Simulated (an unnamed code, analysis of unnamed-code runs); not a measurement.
# H_P in BP (F-43m), charge +1, part 2 of 2

Wanted: the geometry of H_P at charge +1 in BP (F-43m), and the states that it brings. We take a cell of 54 host atoms with 1 P taken out and 1 H put in.

unnamed code; plane-wave PAW DFT, PBE; relaxation and single points of a defect supercell at fixed charge in a uniform background.

So far. Step 2 (Relaxation, PBE): Among the atoms that came to bonding distance: B29–H10 1.22 Å (from 1.97).

## Step 3: Single point

Level of this step: plane-wave PAW DFT, PBE; single point of a charged defect supercell on the structure relaxed with PBE; PAW set soft_1 (unnamed code).

Defect states can disperse in a cell of this size, so the energy is taken again at a 2×2×2 shifted mesh, on the relaxed structure. This run also reports how far each state near the gap is spread, and the spin density at the nuclei.

The sampling is now a 2×2×2 shifted mesh.

Contents of qp1_M1.point/input.yaml:

```yaml
crystal:
  checkpoint: "../qp1_M1.relax_smeared.run"
  host: checkpoint
total_charge: 1
basis:
  ecutwfc: 420
  xc_grid: 2
hamiltonian:
  xc: pbe
  pseudopotentials: { kind: paw, paw: { folder: soft_1 } }
kpoints:
  mp_grid: { grid: [2, 2, 2], shift: [0.5, 0.5, 0.5] }
magnetization:
  spin_polarized: true
  initial_magnetization: 1
  spin_locking: { lock_magnetization: hard }
scf:
  occupations: { method: fermi_dirac, width: 0.01 }
  max_iter: 80
output:
  forces: true
  eigenvalues: true
  charged_corrections:
    epsilon: 9.31
    static_epsilon: 9.42
    defect_position: [0.25, 0.583333, 0.583333]
  eigenstates: { localisation: true }
  populations: true
  efg: {}
checkpoint:
  read: "../qp1_M1.relax_smeared.run"
  write: "../qp1_M1.point.run"
  compress: false
  write_wavefunctions: false
  write_every: 100000
```

Command:

```bash
$ dft run input.yaml --threads 4 --pin off --max-ram 7536MiB --backend cpu --events-out ev --progress --plain --runs-dir out
```

Numbers of over 12 decimals in the logs are rounded to 6 here.

The log of the run:

```text
[...]
crystal.checkpoint: the structure is that of <dir>, a `relax` run, at its step 10: its result, under pbe at a charge of 1 e; 54 atoms read, 0 with a starting moment; crystal.structure_sha256 for this input is
[...]
Crystal: 54 atoms, lattice volume = 635.029 Å³
Basis set: ecut = 420 eV, 12339 PW (Γ), exchange–correlation on 144×144×144 points (8 copies of the dense FFT grid, shifted against one another)
Bands: 160, of which v1, the nominal top of the filled ones, is band 106 counted from 1 (105 counted from 0)
Symmetry: 1 space group operations
[...]
k-points: 4 of 8 (time reversal used)
[...]
Starting moments: Σ|m| = 1 μB on 54 of 54 sites; this step starts from the density that it was given
[...]
SCF iter   1: F=—  HF=-23900.926515 eV  |F-HF|=—  |Δ(HF+E_count)|=         —  Δρ=3.70e-3 (↑3.43e-3 ↓3.70e-3)  dr2=3.62e-1  dr2_m=8.76e-3  M=1.000 μB ∫|m|=1.093 μB  β_m=0.30  ethr=1.79e-4  ⟨swp⟩=5.5  Hψ=9175  notcnv=0
[...]
spin=Collinear: Resta preconditioning applied to the charge; magnetization (m = ρ↑ − ρ↓) channel mixes plain (no charge-response kernel on spin).
SCF iter   2: F=—  HF=-23900.883983 eV  |F-HF|=—  |Δ(HF+E_count)|=   4.25e-2  Δρ=2.68e-3 (↑2.50e-3 ↓2.68e-3)  dr2=1.82e-1  dr2_m=5.38e-3  M=1.000 μB ∫|m|=1.095 μB  β_m=0.65  ethr=1.72e-4  ⟨swp⟩=1.6  Hψ=1292  notcnv=0
[...]
SCF iter   9: F=-23900.855792 eV  HF=-23900.855792 eV  |F-HF|=1.20e-9  |Δ(HF+E_count)|=   3.15e-8  Δρ=3.07e-7 (↑2.58e-7 ↓3.07e-7)  dr2=2.68e-9  dr2_m=4.41e-11  M=1.000 μB ∫|m|=1.110 μB  ethr=2.62e-11  ⟨swp⟩=3.5  Hψ=2894  notcnv=0
SCF 1 converged in 9 iterations: F = -23900.855792 eV  dr2 = 2.68e-9
[...]
SCF converged after 9 iterations
Stability checked in part: among states of this total moment the steps that led to this state did not find it unstable. No probe was made; neither looks for a lower state of another moment (fixed_total_moment; see scf.lower_state_search)
Magnetization: 1.0000 μB (106.0000 up, 105.0000 down)
Absolute magnetization: 1.1132 μB (∫|ρ↑−ρ↓|, with the PAW one-centre terms)
[...]
Per-site moments (μB) at R_I (Å): [(0.00140818, 0.810291), (-0.000311538, 0.811214), (0.00273851, 0.808721), [... 51 left out ...]
Free energy (F): -23900.855792 eV
[...]
Internal energy: -23900.855792 eV  (E = F + TS)
E sigma→0 (E₀):  -23900.855792 eV
Fermi energy:    8.986252 (↑ 9.259692, ↓ 8.662141) eV
[...]
--- Forces (eV/Å), atoms counted from 1 ---
  atom   1  B      0.01735476    -0.00151827     0.03855986
  atom   2  P     -0.02230287     0.00544563     0.00637928
  [... 1 atom left out ...]
  atom   4  P     -0.02839989     0.28547780    -0.02506500
  [... 3 atoms left out ...]
  atom   8  P     -0.16999237    -0.06070713    -0.13928264
  [... 1 atom left out ...]
  atom  10  H      0.12508036    -0.12828383     0.12118930
  [... 6 atoms left out ...]
  atom  17  B     -0.07842414     0.09065051     0.20702638
  [... 4 atoms left out ...]
  atom  22  P     -0.03281708     0.00837465    -0.28055380
  [... 3 atoms left out ...]
  atom  26  P     -0.19389888     0.10093612     0.08231486
  [... 2 atoms left out ...]
  atom  29  B      0.24016949    -0.26331645     0.24148038
  [... 3 atoms left out ...]
  atom  33  B      0.20613621     0.09113616    -0.07858918
  [... 1 atom left out ...]
  atom  35  B     -0.07826577    -0.21842282    -0.07733661
  [... 10 atoms left out ...]
  atom  46  P     -0.14144068    -0.06157515    -0.16820724
  [... 8 atoms left out ...]
  max |Σ_I F_I| component: 2.52e-6 eV/Å
--- PAW observables at the nuclei: V_zz in 10²¹ V/m², potentials from the cell's mean, atoms counted from 1 ---
  [... 6 lines on atoms farther from the defect left out ...]
  atom   4  P  V_zz =    -0.893624   η = 0.4532   by run symmetry: allowed
            electrostatic potential = -1495.231001 V   contact ρ = 16109.844709 e/Å³   contact ρ_s (e/Å³): all electrons +0.083916, valence +0.082024
  [... 6 lines on atoms farther from the defect left out ...]
  atom   8  P  V_zz =    +1.325324   η = 0.2535   by run symmetry: allowed
[...]
atom  10  H  V_zz =    +1.782122   η = 0.0035   by run symmetry: allowed
[...]
atom  17  B  V_zz =    +2.683875   η = 0.0232   by run symmetry: allowed
[...]
atom  22  P  V_zz =    -1.011631   η = 0.3760   by run symmetry: allowed
[...]
atom  26  P  V_zz =    +1.288991   η = 0.2719   by run symmetry: allowed
[...]
atom  29  B  V_zz =    -0.674987   η = 0.0681   by run symmetry: allowed
[...]
atom  33  B  V_zz =    +2.684453   η = 0.0233   by run symmetry: allowed
[...]
atom  35  B  V_zz =    +2.656346   η = 0.0146   by run symmetry: allowed
[...]
atom  46  P  V_zz =    +1.324536   η = 0.2522   by run symmetry: allowed
[...]
--- Charged-cell corrections in eV (Makov–Payne, q = +1.000 e, ε = 9.310 of the electrons, 9.420 with the ions) ---
[...]
E_corr1          = +0.259865  (monopole, q²α_M/2εL)
  F Makov-Payne    = n/a  (the rows are of the electrons' constant alone; dft place-levels tells what screens the charge)
[...]
--- Band table (eV; the first three rows and the last of 8) ---
[...]
[... further k-points left out ...]
--- Löwdin populations: 54 sites ---
  site symbol       q [e]    m [muB]
     0      B      3.6159     0.0025
     1      P      4.2952    -0.0006
  [... 1 atom left out ...]
     3      P      4.2779     0.0085
  [... 3 atoms left out ...]
     7      P      4.2783    -0.0101
  [... 1 atom left out ...]
     9      H      0.9286     0.0073
  [... 6 atoms left out ...]
    16      B      3.4194     0.2519
  [... 4 atoms left out ...]
    21      P      4.2779     0.0054
  [... 3 atoms left out ...]
    25      P      4.2783    -0.0082
  [... 2 atoms left out ...]
    28      B      3.6393     0.0389
  [... 3 atoms left out ...]
    32      B      3.4193     0.2517
  [... 1 atom left out ...]
    34      B      3.4252     0.2669
  [... 10 atoms left out ...]
    45      P      4.2783    -0.0101
  [... 8 atoms left out ...]
  spilling = 0.008019 (of n_electrons = 211.000000)
```

Elapsed: 73 s, on 4 threads of Arm Neoverse V1, shared host; peak memory 2.4 GiB.

In the SCF lines HF is the Harris–Foulkes energy and dr2 the Hartree energy of the density residual, in eV; the loop may stop once dr2 is under the threshold and the program's other checks hold. Hψ counts applications of the Hamiltonian.

Under PBE at a 2×2×2 shifted mesh the largest force component on this structure is 0.29 eV/Å, so it isn't at rest in these settings.

States next to the filling edge at the first k-point, on the run's own zero (eigenstates.tsv). The participation number counts the atoms that a state is spread over, of 54; bands count from 0.

```
spin  band  energy (eV)  occupation  participation  largest share on  share
down    99        7.394        1.00           45.1                P6   0.03
down   100        7.602        1.00           48.0               B23   0.04
down   101        7.617        1.00           45.9               B45   0.03
down   102        7.704        1.00           45.6                B9   0.04
down   103        8.338        1.00           45.4               B13   0.03
down   104        8.368        1.00           45.9                B9   0.04
down   105        9.329        0.00           16.2               B35   0.16
down   106       10.108        0.00           12.5               B35   0.23
down   107       10.361        0.00           20.2               B17   0.14
down   108       10.581        0.00           51.6               P50   0.03
down   109       10.673        0.00           37.0               B33   0.08
  up   100        7.577        1.00           47.0               B23   0.04
  up   101        7.600        1.00           45.4               B45   0.03
  up   102        7.677        1.00           44.2                B9   0.04
  up   103        8.270        1.00           42.6               B17   0.04
  up   104        8.335        1.00           44.8                B9   0.04
  up   105        9.016        1.00           17.6               B35   0.16
  up   106        9.734        0.00           10.5               B35   0.25
  up   107       10.062        0.00           10.2               B17   0.21
  up   108       10.569        0.00           51.6               P36   0.03
  up   109       10.602        0.00           49.0               B17   0.04
  up   110       10.652        0.00           50.5               B35   0.03
```

Löwdin populations of the atoms near the centre, and their excess over far atoms of the same element, which can also hold differences between inequivalent host sites (the log counts sites from 0):

```
atom  distance from the centre (Å)  electrons  excess
 H10                          0.84      0.929       -
 B29                          2.06      3.639   0.037
 B33                          2.29      3.419  -0.183
 B17                          2.29      3.419  -0.183
 B35                          2.29      3.425  -0.177
  P8                          3.21      4.278  -0.017
 P26                          3.21      4.278  -0.017
 P46                          3.21      4.278  -0.017
```

The largest moments in the atoms' spheres: B35 0.09, B17 0.09, B33 0.09, H10 0.01, B49 0.01, B23 0.01 μB.

Contact couplings A = (2/3) μ0 ge μB gN μN ρs / (2S h), for each element's most abundant magnetic isotope:

```
atom  isotope  distance from the centre (Å)  contact spin density (e/Å³)  A (MHz)
 H10       1H                          0.84                       0.0779     51.6
 B29      11B                          2.06                        0.182     38.6
 B35      11B                          2.29                        0.154     32.7
 B49      11B                          4.96                        0.150     31.8
 B17      11B                          2.29                        0.145     30.9
 B33      11B                          2.29                        0.145     30.8
 B31      11B                          4.96                        0.141     29.9
 B53      11B                          4.96                        0.141     29.9
 P22      31P                          3.21                       0.0978     26.2
  P6      31P                          3.21                       0.0978     26.2
```

From the caveats of place-levels on the PBE run of this state at a 2×2×2 shifted mesh, each cut to its opening words:

- charge +1 (1 μB): it parts from the run at its places by a charge that spreads by about 1.5 Å along one vector (1.4 Å or more is wide), by its potential at epsilon 9.31, taken [...]
- charge +1 (1 μB): its alignment with the host at atomic sites is doubtful: the mean over the far sites moves by -0.1633 eV from their farther parts to their nearer, more than [...]
- charge +1 (1 μB): the host's ions (past the first shell or, of a walk that freed a part, those that it held) aren't shown at rest: they stand up to 0.022 Å off their sites, 1.46 [...]
- charge +1 (1 μB): its moments are held at its close (magnetization.spin_locking), by a field of 0.030 eV a Bohr magneton, and its energy and levels are of the state that this [...]

## Step 4: Outcome

```
charge                                                                 : +1
total moment                                                           : 1.00 μB, locked in the input
energy gained in the first finished relaxation of this state as set up : 3.60 eV, from the randomly displaced start
largest displacement from the ideal sites                              : 0.84 Å
neighbours of H10                                                      : B 1.22, P 2.57, P 2.57, P 2.58, B 2.69, B 2.69, B 2.69 Å
correction by place-levels, image charge and alignment (PBE)           : -0.19 eV
move of H10 off its site                                               : 0.84 Å
states at the filling edge                                             : highest filled above lowest empty
```

What this shows: At charge +1 the cell relaxes by 3.60 eV from its start (a figure that depends in part on that start) in its first finished relaxation; after the last one (PBE) atoms stand up to 0.84 Å from the ideal sites. place-levels (PBE) holds charge +1 at 1 μB, and puts (+1/0) at 0.24 eV above the valence top, with a gap of 1.25 eV. The energy fell by 3.599 eV from the randomly displaced start; against the sites as typed, H10 ends farthest off, by 0.84 Å, once the mean shift is taken out. H10 ends 0.84 Å from where it was put, so the defect's name tells the start alone. Against a neutral run at the same places, place-levels reads the difference in charge as wide (1.45 Å where it is widest against the cell, wide from 1.36 Å); the carrier so read can be that of either run. Under PBE at a 2×2×2 shifted mesh, the highest filled level lies above the lowest empty one, over k-points or spin channels, under a smearing of 0.01 eV. Keep in mind: PBE makes the gap too small and tends to spread out bound carriers; force components of up to 0.29 eV/Å remain in a run at the final settings.

[Logs are printed without paths, hosts, clocks, repeated set-up lines and the standing remarks that a program may print on its own settings, such as how far it seeks lower states.]

[Hosts, paths, dates, database ids (printed as entryN), source tags and the programs' standing remarks are cut or masked in the printed files.]

[A defect's name tells the site on which it was built; relaxed atoms can leave that site.]

[For some hosts the program warned that the k-mesh of the response run may be too coarse for force constants and the static dielectric constant; such warnings are not shown here.]
